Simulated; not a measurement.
**CaO (Fm-3m): O_i (8-fold void), q = 0**

How does the lattice of CaO (Fm-3m) respond to O_i (8-fold void) at charge 0, and which states lie at the filling edge? The model is a cell of 54 host atoms with 1 O put in.

Calculated with an electronic-structure code; plane-wave PAW DFT, r2SCAN; relaxation and single points of a defect supercell.

## (1) The starting structure

The cell holds 55 atoms: 27 Ca and 28 O. Cell: a = 10.173 Å, b = 10.173 Å, c = 10.173 Å, α = 60.0°, β = 60.0°, γ = 60.0°. It derives from CaO (space group Fm-3m). Nearest the centre at fractional (0.083, 0.750, 0.750): O55 at 0.00 Å, O54 at 2.08 Å, Ca17 at 2.08 Å, Ca5 at 2.08 Å, O16 at 2.08 Å, O12 at 2.08 Å, Ca13 at 2.08 Å, Ca35 at 2.08 Å.

Screening for the image-charge correction: ε∞ = 3.85, ε0 = 16.67, computed on the host (DFPT, PBEsol, on the r2SCAN cell), and a cell off the functional's own equilibrium shifts the ionic part.

The cell's shortest repeat is 10.2 Å.

## (2) Geometry, r2SCAN

Random displacements of about 0.05 Å break the site symmetry at the start, so that the relaxation can reach a distorted minimum if there is one. Forces are taken at one point at (¼, ¼, ¼).

q0.relax/input.yaml

```yaml
crystal:
  lattice:
    - [0.0, 7.19307716, 7.19307716]
    - [7.19307716, 0.0, 7.19307716]
    - [7.19307716, 7.19307716, 0.0]
  atoms:
    - { symbol: Ca, position: [0.0, 0.0, 0.0] }
    - { symbol: O, position: [0.16666667, 0.16666667, 0.16666667] }
    - { symbol: Ca, position: [0.0, 0.0, 0.33333333] }
    - { symbol: O, position: [0.16666667, 0.16666667, 0.5] }
    - { symbol: Ca, position: [0.0, 0.0, 0.66666667] }
    - { symbol: O, position: [0.16666667, 0.16666667, 0.83333333] }
    - { symbol: Ca, position: [0.0, 0.33333333, 0.0] }
    - { symbol: O, position: [0.16666667, 0.5, 0.16666667] }
    - { symbol: Ca, position: [0.0, 0.33333333, 0.33333333] }
    - { symbol: O, position: [0.16666667, 0.5, 0.5] }
    - { symbol: Ca, position: [0.0, 0.33333333, 0.66666667] }
    - { symbol: O, position: [0.16666667, 0.5, 0.83333333] }
    - { symbol: Ca, position: [0.0, 0.66666667, 0.0] }
    - { symbol: O, position: [0.16666667, 0.83333333, 0.16666667] }
    - { symbol: Ca, position: [0.0, 0.66666667, 0.33333333] }
    - { symbol: O, position: [0.16666667, 0.83333333, 0.5] }
    - { symbol: Ca, position: [0.0, 0.66666667, 0.66666667] }
    - { symbol: O, position: [0.16666667, 0.83333333, 0.83333333] }
    - { symbol: Ca, position: [0.33333333, 0.0, 0.0] }
    - { symbol: O, position: [0.5, 0.16666667, 0.16666667] }
    - { symbol: Ca, position: [0.33333333, 0.0, 0.33333333] }
    - { symbol: O, position: [0.5, 0.16666667, 0.5] }
    - { symbol: Ca, position: [0.33333333, 0.0, 0.66666667] }
    - { symbol: O, position: [0.5, 0.16666667, 0.83333333] }
    - { symbol: Ca, position: [0.33333333, 0.33333333, 0.0] }
    - { symbol: O, position: [0.5, 0.5, 0.16666667] }
    - { symbol: Ca, position: [0.33333333, 0.33333333, 0.33333333] }
    - { symbol: O, position: [0.5, 0.5, 0.5] }
    - { symbol: Ca, position: [0.33333333, 0.33333333, 0.66666667] }
    - { symbol: O, position: [0.5, 0.5, 0.83333333] }
    - { symbol: Ca, position: [0.33333333, 0.66666667, 0.0] }
    - { symbol: O, position: [0.5, 0.83333333, 0.16666667] }
    - { symbol: Ca, position: [0.33333333, 0.66666667, 0.33333333] }
    - { symbol: O, position: [0.5, 0.83333333, 0.5] }
    - { symbol: Ca, position: [0.33333333, 0.66666667, 0.66666667] }
    - { symbol: O, position: [0.5, 0.83333333, 0.83333333] }
    - { symbol: Ca, position: [0.66666667, 0.0, 0.0] }
    - { symbol: O, position: [0.83333333, 0.16666667, 0.16666667] }
    - { symbol: Ca, position: [0.66666667, 0.0, 0.33333333] }
    - { symbol: O, position: [0.83333333, 0.16666667, 0.5] }
    - { symbol: Ca, position: [0.66666667, 0.0, 0.66666667] }
    - { symbol: O, position: [0.83333333, 0.16666667, 0.83333333] }
    - { symbol: Ca, position: [0.66666667, 0.33333333, 0.0] }
    - { symbol: O, position: [0.83333333, 0.5, 0.16666667] }
    - { symbol: Ca, position: [0.66666667, 0.33333333, 0.33333333] }
    - { symbol: O, position: [0.83333333, 0.5, 0.5] }
    - { symbol: Ca, position: [0.66666667, 0.33333333, 0.66666667] }
    - { symbol: O, position: [0.83333333, 0.5, 0.83333333] }
    - { symbol: Ca, position: [0.66666667, 0.66666667, 0.0] }
    - { symbol: O, position: [0.83333333, 0.83333333, 0.16666667] }
    - { symbol: Ca, position: [0.66666667, 0.66666667, 0.33333333] }
    - { symbol: O, position: [0.83333333, 0.83333333, 0.5] }
    - { symbol: Ca, position: [0.66666667, 0.66666667, 0.66666667] }
    - { symbol: O, position: [0.83333333, 0.83333333, 0.83333333] }
    - { symbol: O, position: [0.083333, 0.75, 0.75] }
  host:
    repeats: [3, 3, 3]
    atoms:
      - { symbol: Ca, position: [0.0, 0.0, 0.0] }
      - { symbol: O, position: [0.5, 0.5, 0.5] }
basis:
  ecutwfc: 500
  xc_grid: 2
hamiltonian:
  xc: r2scan
  pseudopotentials: { kind: paw, paw: { folder: soft_1 } }
kpoints:
  mp_grid: { grid: [1, 1, 1], shift: [0.25, 0.25, 0.25] }
scf:
  occupations: { method: fixed }
  max_iter: 60
output:
  forces: true
  charged_corrections:
    epsilon: 3.85
    static_epsilon: 16.67
    defect_position: [0.083333, 0.75, 0.75]
relax:
  f_tol: 0.02
  max_steps: 80
  random_displacement: { amplitude: 0.05, seed: 7812 }
checkpoint:
  write: "../q0.relax.run"
  compress: false
  write_wavefunctions: true
  write_every: 100000
```

The run is started by

```console
$ dft run input.yaml --threads 4 --pin off --max-ram 15073MiB --backend cpu --events-out ev --progress --plain --runs-dir out
```

Numbers of over 12 decimals in the logs are rounded to 6 here.

Output:

```text
[... repeated set-up lines and file paths are left out, and long positions are rounded to six places ...]
Engine: dft, aarch64-unknown-linux-gnu
Pseudopotentials: kind: paw
Pseudopotential: Ca, paw, valence charge 10, recommended cutoff 500 eV (meta_gga), soft_1/Ca.paw
Pseudopotential: O, paw, valence charge 6, recommended cutoff 500 eV (meta_gga), soft_1/O.paw
Functional definition: r2SCAN
  parameter k0 = 0.174
  parameter k1 = 0.065
  parameter a1 = 4.9479
  exchange = r2scan_x(k0 = k0, k1 = k1, a1 = a1)
  correlation = r2scan_c
Crystal: 55 atoms, lattice volume = 744.345 Å³
Basis set: ecut = 500 eV, 18883 PW (Γ), exchange–correlation on 150×150×150 points (8 copies of the dense FFT grid, shifted against one another)
Bands: 274, of which v1, the nominal top of the filled ones, is band 219 counted from 1 (218 counted from 0)
Symmetry: 1 space group operations
k-points: 1
Non-local potential: Ca, projectors of the file, l = 0: 3, l = 1: 2, l = 2: 2
Non-local potential: O, projectors of the file, l = 0: 2, l = 1: 2, l = 2: 1
PAW form: soft (Blöchl's): semilocal exchange-correlation on the pseudo side does not see the compensation charge
PAW frozen core: Ca, regenerated for the run's functional (the file was generated under x = pbe(κ = 0.804, μ = 0.219515), c = pbe(β = 0.066725))
PAW frozen core: O, regenerated for the run's functional (the file was generated under x = pbe(κ = 0.804, μ = 0.219515), c = pbe(β = 0.066725))
PAW one-centre angular grid: Ca, 302 points (default); XC on 160 Gauss nodes
PAW one-centre angular grid: O, 302 points (default); XC on 160 Gauss nodes
Initial density: superposition of atomic densities (chi_scale 0.1, normalization cell, long waves kept (reshape's long-wave potential 0.31 eV rms))
Initial wavefunctions: pseudopotential atomic-orbital guess
Functional: x = r2scan, c = r2scan; τ floored in thin density (d = 2e-4 eV/Å³)
SCF iter   1: F=—  HF=-65206.890836 eV  |F-HF|=—  |Δ(HF+E_count)|=         —  Δρ=9.51e-2  dr2=7.14e1  dr2_τ=1.58e0  ethr=3.10e-3  ⟨swp⟩=9.0  Hψ=1155  notcnv=0  defer=54
preconditioner: auto → Resta (q_TF=auto, 2.498 Å⁻¹)  ε∞=3.2  [insulator: Δε(μ)=0.152 eV  Ē_g=18.135 eV  n_scr=180 (ndim 8)  ℏωp=26.7 eV  f_vac=0.000  ε∞_Penn≈3.2]
SCF iter   2: F=—  HF=-65200.812983 eV  |F-HF|=—  |Δ(HF+E_count)|=    6.08e0  Δρ=5.49e-2  dr2=2.30e1  dr2_τ=2.92e0  ethr=3.10e-3  ⟨swp⟩=4.0  Hψ=610  notcnv=0  defer=51
SCF iter   3: F=—  HF=-65200.011491 eV  |F-HF|=—  |Δ(HF+E_count)|=   8.01e-1  Δρ=3.60e-2  dr2=9.63e0  dr2_τ=7.69e-1  ethr=3.10e-3  ⟨swp⟩=3.0  Hψ=492  notcnv=0  defer=50
SCF iter   4: F=—  HF=-65200.501009 eV  |F-HF|=—  |Δ(HF+E_count)|=   4.90e-1  Δρ=3.71e-2  dr2=1.02e1  dr2_τ=7.06e-1  ethr=2.20e-3  ⟨swp⟩=2.0  Hψ=385  notcnv=0  defer=49
SCF iter   5: F=—  HF=-65201.349331 eV  |F-HF|=—  |Δ(HF+E_count)|=   8.48e-1  Δρ=4.26e-2  dr2=1.45e1  dr2_τ=9.02e-1  ethr=2.20e-3  ⟨swp⟩=3.0  Hψ=344  notcnv=0  defer=51
SCF iter   6: F=—  HF=-65200.142925 eV  |F-HF|=—  |Δ(HF+E_count)|=    1.21e0  Δρ=2.25e-2  dr2=3.08e0  dr2_τ=1.56e-1  ethr=2.20e-3  ⟨swp⟩=2.0  Hψ=379  notcnv=0  defer=51
SCF iter   7: F=—  HF=-65200.593139 eV  |F-HF|=—  |Δ(HF+E_count)|=   4.50e-1  Δρ=3.25e-2  dr2=8.02e0  dr2_τ=4.01e-1  ethr=7.04e-4  ⟨swp⟩=3.0  Hψ=343  notcnv=0  defer=52  recentre
SCF iter   8: F=—  HF=-65200.420259 eV  |F-HF|=—  |Δ(HF+E_count)|=   1.73e-1  Δρ=3.05e-2  dr2=6.65e0  dr2_τ=2.76e-1  ethr=7.04e-4  ⟨swp⟩=2.0  Hψ=377  notcnv=0  defer=53
SCF iter   9: F=—  HF=-65200.200905 eV  |F-HF|=—  |Δ(HF+E_count)|=   2.19e-1  Δρ=2.45e-2  dr2=3.76e0  dr2_τ=1.12e-1  ethr=7.04e-4  ⟨swp⟩=2.0  Hψ=229  notcnv=0  defer=48
SCF iter  10: F=—  HF=-65200.062714 eV  |F-HF|=—  |Δ(HF+E_count)|=   1.38e-1  Δρ=2.28e-2  dr2=2.85e0  dr2_τ=1.17e-1  ethr=7.04e-4  ⟨swp⟩=2.0  Hψ=229  notcnv=0  defer=47
[...]
SCF iter  51: F=—  HF=-65199.976475 eV  |F-HF|=—  |Δ(HF+E_count)|=   3.42e-4  Δρ=2.13e-3  dr2=1.74e-2  dr2_τ=8.16e-4  ethr=1.08e-6  ⟨swp⟩=2.0  Hψ=229  notcnv=0  defer=48
SCF iter  52: F=—  HF=-65199.976448 eV  |F-HF|=—  |Δ(HF+E_count)|=   2.73e-5  Δρ=2.05e-3  dr2=1.70e-2  dr2_τ=5.02e-4  ethr=1.08e-6  ⟨swp⟩=1.0  Hψ=228  notcnv=0  defer=48
SCF iter  53: F=—  HF=-65199.976375 eV  |F-HF|=—  |Δ(HF+E_count)|=   7.32e-5  Δρ=1.96e-3  dr2=1.74e-2  dr2_τ=5.79e-4  ethr=1.08e-6  ⟨swp⟩=1.0  Hψ=228  notcnv=0  defer=48
SCF iter  54: F=—  HF=-65199.976212 eV  |F-HF|=—  |Δ(HF+E_count)|=   1.62e-4  Δρ=1.48e-3  dr2=1.17e-2  dr2_τ=4.16e-4  ethr=1.08e-6  ⟨swp⟩=1.0  Hψ=228  notcnv=0  defer=48
SCF iter  55: F=—  HF=-65199.976256 eV  |F-HF|=—  |Δ(HF+E_count)|=   4.35e-5  Δρ=1.55e-3  dr2=1.14e-2  dr2_τ=4.21e-4  ethr=1.08e-6  ⟨swp⟩=1.0  Hψ=228  notcnv=0  defer=48
SCF iter  56: F=—  HF=-65199.976193 eV  |F-HF|=—  |Δ(HF+E_count)|=   6.22e-5  Δρ=2.19e-3  dr2=2.66e-2  dr2_τ=1.08e-3  ethr=1.08e-6  ⟨swp⟩=1.0  Hψ=228  notcnv=0  defer=48  recentre
SCF iter  57: F=—  HF=-65199.976406 eV  |F-HF|=—  |Δ(HF+E_count)|=   2.12e-4  Δρ=4.08e-3  dr2=1.03e-1  dr2_τ=3.97e-3  ethr=1.08e-6  ⟨swp⟩=2.0  Hψ=311  notcnv=0  defer=48
SCF iter  58: F=—  HF=-65199.976110 eV  |F-HF|=—  |Δ(HF+E_count)|=   2.95e-4  Δρ=3.48e-3  dr2=7.41e-2  dr2_τ=1.48e-3  ethr=1.08e-6  ⟨swp⟩=1.0  Hψ=506  notcnv=0
SCF iter  59: F=—  HF=-65199.976157 eV  |F-HF|=—  |Δ(HF+E_count)|=   4.69e-5  Δρ=6.01e-3  dr2=1.73e-1  dr2_τ=5.99e-3  ethr=1.08e-6  ⟨swp⟩=1.0  Hψ=506  notcnv=0  recentre
SCF iter  60: F=—  HF=-65199.978178 eV  |F-HF|=—  |Δ(HF+E_count)|=   2.02e-3  Δρ=2.12e-2  dr2=2.32e0  dr2_τ=9.03e-2  ethr=1.08e-6  ⟨swp⟩=1.0  Hψ=506  notcnv=0
Error: did not converge after 60 iterations: dr2 = 2.32e0 (threshold 1.00e-5), under the density mixer `msr1`, which `scf.mixing.algorithm: auto` chose by the deck's other keys (type `scf.mixing.algorithm: msr1` to keep it); [...]
```

The job ended after 69 s (4 threads of Arm Neoverse V1, shared host; peak memory 1.6 GiB).

Residual by cycle:

cycle, log10 residual and a bar from the least value:
```
        1        1.9 ##############################
        6        0.5 ###################
       12        0.5 ###################
       17        0.3 ##################
       22       -1.3 #####
       28       -1.3 #####
       33       -0.9 ########
       39       -1.7 ##
       44       -1.4 ####
       49       -0.7 #########
       55       -1.9 
       60        0.4 ##################
```

The run stopped without converging, so none of its numbers is a property of the system.

After 60 cycles the residual stands at 2.3, against 0.072 at cycle 31 and a least value of 0.0047. The cap of 60 cycles in the input ended the loop.

The program's message: “Error: did not converge after 60 iterations: dr2 = 2.32e0 (threshold 1.00e-5), under the density mixer `msr1`, which `scf.mixing.algorithm: auto` chose by the deck's other keys (type `scf.mixing.algor …”

## (3) Geometry

Each atom starts 0.05 Å or so off its site in a random direction: a symmetric start keeps its symmetry, and would miss off-centre moves and Jahn–Teller distortions. Forces are taken at one point at (¼, ¼, ¼).

The mend: a small smearing, so that levels that cross can share an electron.

q0.relax_smeared/input.yaml, as its differences from q0.relax/input.yaml of step 2:

```diff
@@ -75,3 +75,3 @@
 scf:
-  occupations: { method: fixed }
+  occupations: { method: fermi_dirac, width: 0.01 }
   max_iter: 60
@@ -88,3 +88,3 @@
 checkpoint:
-  write: "../q0.relax.run"
+  write: "../q0.relax_smeared.run"
   compress: false
```

Output:

```text
[...]
Crystal: 55 atoms, lattice volume = 744.345 Å³
Basis set: ecut = 500 eV, 18883 PW (Γ), exchange–correlation on 150×150×150 points (8 copies of the dense FFT grid, shifted against one another)
Bands: 274, of which v1, the nominal top of the filled ones, is band 219 counted from 1 (218 counted from 0)
Symmetry: 1 space group operations
k-points: 1
[...]
SCF iter   1: F=—  HF=-65206.898605 eV  |F-HF|=—  |Δ(HF+E_count)|=         —  Δρ=9.52e-2  dr2=7.18e1  dr2_τ=1.58e0  ethr=3.10e-3  ⟨swp⟩=6.0  Hψ=1113  notcnv=0  defer=44
[...]
SCF iter  22: F=-65200.001921 eV  HF=-65200.001925 eV  |F-HF|=3.74e-6  |Δ(HF+E_count)|=   2.20e-8  Δρ=3.02e-5  dr2=5.05e-6  dr2_τ=1.71e-7  ethr=2.28e-9  ⟨swp⟩=2.0  Hψ=587  notcnv=0
SCF 1 converged in 22 iterations: F = -65200.001921 eV  dr2 = 5.05e-6
[...]
relax step   1: F+E_penalty+E_count = -65200.00192117 eV  Δ(F+E_penalty+E_count) = +0.000e0 eV  max|allowed force component| = 2.085e0 eV/Å  Δτ_max = 0.0000 Å  (22 SCF iters, dr2 threshold 1.00e-5 eV, accepted)
[... the SCF cycles and remarks between the steps are left out from here to the last step ...]
relax step   2: F+E_penalty+E_count = -65201.65109633 eV  Δ(F+E_penalty+E_count) = -1.649e0 eV  max|allowed force component| = 6.456e-1 eV/Å  Δτ_max = 0.1997 Å  (19 SCF iters, dr2 threshold 1.00e-4 eV, accepted)
relax step   3: F+E_penalty+E_count = -65202.59136028 eV  Δ(F+E_penalty+E_count) = -9.403e-1 eV  max|allowed force component| = 2.102e0 eV/Å  Δτ_max = 0.2000 Å  (10 SCF iters, dr2 threshold 2.60e-5 eV, accepted)
relax step   4: F+E_penalty+E_count = -65203.30658911 eV  Δ(F+E_penalty+E_count) = -7.152e-1 eV  max|allowed force component| = 2.040e0 eV/Å  Δτ_max = 0.1987 Å  (7 SCF iters, dr2 threshold 1.00e-4 eV, accepted)
relax step   5: F+E_penalty+E_count = -65203.92387431 eV  Δ(F+E_penalty+E_count) = -6.173e-1 eV  max|allowed force component| = 7.809e-1 eV/Å  Δτ_max = 0.1945 Å  (6 SCF iters, dr2 threshold 1.00e-4 eV, accepted)
relax step   6: F+E_penalty+E_count = -65204.16660151 eV  Δ(F+E_penalty+E_count) = -2.427e-1 eV  max|allowed force component| = 5.128e-1 eV/Å  Δτ_max = 0.0504 Å  (5 SCF iters, dr2 threshold 8.93e-5 eV, accepted)
relax step   7: F+E_penalty+E_count = -65204.50030011 eV  Δ(F+E_penalty+E_count) = -3.337e-1 eV  max|allowed force component| = 5.422e-1 eV/Å  Δτ_max = 0.2000 Å  (7 SCF iters, dr2 threshold 3.85e-5 eV, accepted)
relax step   8: F+E_penalty+E_count = -65204.69501734 eV  Δ(F+E_penalty+E_count) = -1.947e-1 eV  max|allowed force component| = 3.300e-1 eV/Å  Δτ_max = 0.2000 Å  (6 SCF iters, dr2 threshold 1.00e-4 eV, accepted)
relax step   9: F+E_penalty+E_count = -65204.77704233 eV  Δ(F+E_penalty+E_count) = -8.202e-2 eV  max|allowed force component| = 3.276e-1 eV/Å  Δτ_max = 0.2000 Å  (6 SCF iters, dr2 threshold 4.04e-5 eV, accepted)
relax step  10: F+E_penalty+E_count = -65204.80576040 eV  Δ(F+E_penalty+E_count) = -2.872e-2 eV  max|allowed force component| = 2.206e-1 eV/Å  Δτ_max = 0.1861 Å  (6 SCF iters, dr2 threshold 3.98e-5 eV, accepted)
relax step  11: F+E_penalty+E_count = -65204.86311413 eV  Δ(F+E_penalty+E_count) = -5.735e-2 eV  max|allowed force component| = 3.424e-1 eV/Å  Δτ_max = 0.2000 Å  (7 SCF iters, dr2 threshold 2.21e-5 eV, accepted)
relax step  12: F+E_penalty+E_count = -65204.94151808 eV  Δ(F+E_penalty+E_count) = -7.840e-2 eV  max|allowed force component| = 1.618e-1 eV/Å  Δτ_max = 0.2000 Å  (6 SCF iters, dr2 threshold 5.31e-5 eV, accepted)
relax step  13: F+E_penalty+E_count = -65204.95163507 eV  Δ(F+E_penalty+E_count) = -1.012e-2 eV  max|allowed force component| = 2.266e-2 eV/Å  Δτ_max = 0.0557 Å  (6 SCF iters, dr2 threshold 5.85e-6 eV, accepted)
SCF iter   1: F=—  HF=-65204.949161 eV  |F-HF|=—  |Δ(HF+E_count)|=         —  Δρ=5.59e-4  dr2=7.56e-4  dr2_τ=6.43e-3  ethr=1.72e-6  ⟨swp⟩=6.0  Hψ=828  notcnv=0  defer=48
[...]
SCF iter   6: F=-65204.951799 eV  HF=-65204.951799 eV  |F-HF|=9.16e-9  |Δ(HF+E_count)|=   4.88e-8  Δρ=2.70e-6  dr2=3.30e-8  dr2_τ=4.62e-9  ethr=2.28e-11  ⟨swp⟩=4.0  Hψ=799  notcnv=0
SCF 14 converged in 6 iterations: F = -65204.951799 eV  dr2 = 3.30e-8
relax step  14: F+E_penalty+E_count = -65204.95179870 eV  Δ(F+E_penalty+E_count) = -1.636e-4 eV  max|allowed force component| = 1.361e-3 eV/Å  Δτ_max = 0.0064 Å  (6 SCF iters, accepted)
NSCF: frozen V_eff on 1 k-points
the band table was solved once a step of the walk had ended and its energy, with any forces and stress, was formed, with the checks that follow a solve (1152 applications of the Hamiltonian). They found nothing against the state; [...]
iter 1 solved again at ethr=7.53e-12 eV; its pass at ethr=3.10e-3 eV (dr2=3.30e-8 eV) is discarded
[...]
SCF iter   2: F=-65204.951799 eV  HF=-65204.951799 eV  |F-HF|=2.61e-9  |Δ(HF+E_count)|=   1.98e-9  Δρ=1.21e-6  dr2=5.72e-9  dr2_τ=1.17e-9  ethr=7.53e-12  ⟨swp⟩=3.0  Hψ=689  notcnv=0
SCF 15 converged in 2 iterations: F = -65204.951799 eV  dr2 = 5.72e-9
[...]
SCF converged after 2 iterations
Free energy (F): -65204.951799 eV
[...]
Internal energy: -65204.951799 eV  (E = F + TS)
E sigma→0 (E₀):  -65204.951799 eV
Fermi energy:    9.908981 eV
[...]
--- Forces (eV/Å), atoms counted from 1 ---
  atom   1  Ca    -0.00091693     0.00045246     0.00045912
  atom   2  O     -0.00002174    -0.00054734     0.00030277
  [... 2 atoms left out ...]
  atom   5  Ca     0.00028344     0.00026368     0.00013532
  [... 6 atoms left out ...]
  atom  12  O     -0.00031339     0.00003836    -0.00038723
  atom  13  Ca    -0.00044655    -0.00077743    -0.00078885
  [... 2 atoms left out ...]
  atom  16  O     -0.00041061    -0.00064420     0.00012995
  atom  17  Ca    -0.00017587    -0.00057622    -0.00001666
  atom  18  O     -0.00007992     0.00042859     0.00029862
  [... 16 atoms left out ...]
  atom  35  Ca     0.00116085    -0.00082747     0.00020926
  [... 12 atoms left out ...]
  atom  48  O     -0.00013593    -0.00051232    -0.00023219
  [... 5 atoms left out ...]
  atom  54  O      0.00030320    -0.00075443    -0.00003610
  atom  55  O      0.00008997     0.00075251     0.00014569
  max |Σ_I F_I| component: 1.94e-2 eV/Å
--- Band table (eV) ---
[...]
--- Relaxed structure (14 steps of the walk, 14 accepted, 0 SCFs on fresh bases) ---
  F+E_penalty+E_count = -65204.95179870 eV   max|allowed force component| = 1.361e-3 eV/Å
  atoms:
    - { symbol: Ca, position: [-0.017565, 0.015019, 0.011597] }
    - { symbol: O, position: [0.165178, 0.165496, 0.165139] }
    [... 2 atoms left out ...]
    - { symbol: Ca, position: [-0.017652, 0.014803, 0.652230] }
    [... 6 atoms left out ...]
    - { symbol: O, position: [0.168876, 0.495645, 0.830653] }
    - { symbol: Ca, position: [0.005239, 0.671388, -0.007711] }
    [... 2 atoms left out ...]
    - { symbol: O, position: [0.165551, 0.831709, 0.492544] }
    - { symbol: Ca, position: [0.000657, 0.666815, 0.664153] }
    - { symbol: O, position: [0.164799, 0.830986, 0.903312] }
    [... 16 atoms left out ...]
    - { symbol: Ca, position: [0.348662, 0.648487, 0.652223] }
    [... 12 atoms left out ...]
    - { symbol: O, position: [0.832291, 0.498460, 0.832380] }
    [... 5 atoms left out ...]
    - { symbol: O, position: [0.829498, 0.835016, 0.830670] }
    - { symbol: O, position: [0.166382, 0.832517, 0.760551] }
```

The job ended after 4.1 min (4 threads; peak memory 1.9 GiB).

Relaxation path:

```csv
step,energy less that of the first step (eV),largest force component (eV/Å)
1,0.0000,2.0845
2,-1.6492,0.6456
3,-2.5894,2.1025
4,-3.3047,2.0402
5,-3.9220,0.7809
6,-4.1647,0.5128
7,-4.4984,0.5422
8,-4.6931,0.3300
9,-4.7751,0.3276
10,-4.8038,0.2206
11,-4.8612,0.3424
12,-4.9396,0.1618
13,-4.9497,0.0227
14,-4.9499,0.0014
```

The atoms that moved most (Å, from the sites as typed, ahead of the random displacement, the mean shift of all atoms taken out):

| atom | dx | dy | dz | length |
| --- | --- | --- | --- | --- |
| O55 | 0.669 | 0.670 | 1.188 | 1.519 |
| O18 | 0.486 | 0.486 | -0.033 | 0.689 |
| Ca35 | -0.235 | 0.003 | -0.023 | 0.236 |
| Ca5 | 0.003 | -0.235 | -0.023 | 0.236 |
| Ca1 | 0.191 | -0.047 | -0.021 | 0.198 |
| Ca31 | -0.046 | 0.191 | -0.021 | 0.198 |
| Ca23 | -0.022 | -0.022 | -0.112 | 0.116 |
| O16 | -0.065 | -0.065 | -0.022 | 0.095 |

The largest force component ends at 0.0014 eV/Å, within the tolerance of 0.02 eV/Å. The energy fell by 4.95 eV, counted from the randomly displaced start.

Neighbours of O55 at the end:

```csv
atom,distance (Å)
O18,1.437
Ca5,2.169
Ca35,2.169
Ca23,2.405
Ca13,2.427
O16,2.735
O34,3.106
O4,3.106
O12,3.121
O54,3.121
Ca31,3.156
Ca1,3.156
```

Among the atoms that came to bonding distance: O18–O55 1.44 Å (from 2.08).

[end of part 1 of 2]

[Logs are printed without paths, hosts, clocks, repeated set-up lines and the standing remarks that a program may print on its own settings, such as how far it seeks lower states.]

[Hosts, paths, dates, database ids (printed as entryN), source tags and the programs' standing remarks are cut or masked in the printed files.]

[A defect's name tells the site on which it was built; relaxed atoms can leave that site.]

[For some hosts the program warned that the k-mesh of the response run may be too coarse for force constants and the static dielectric constant; such warnings are not shown here.]
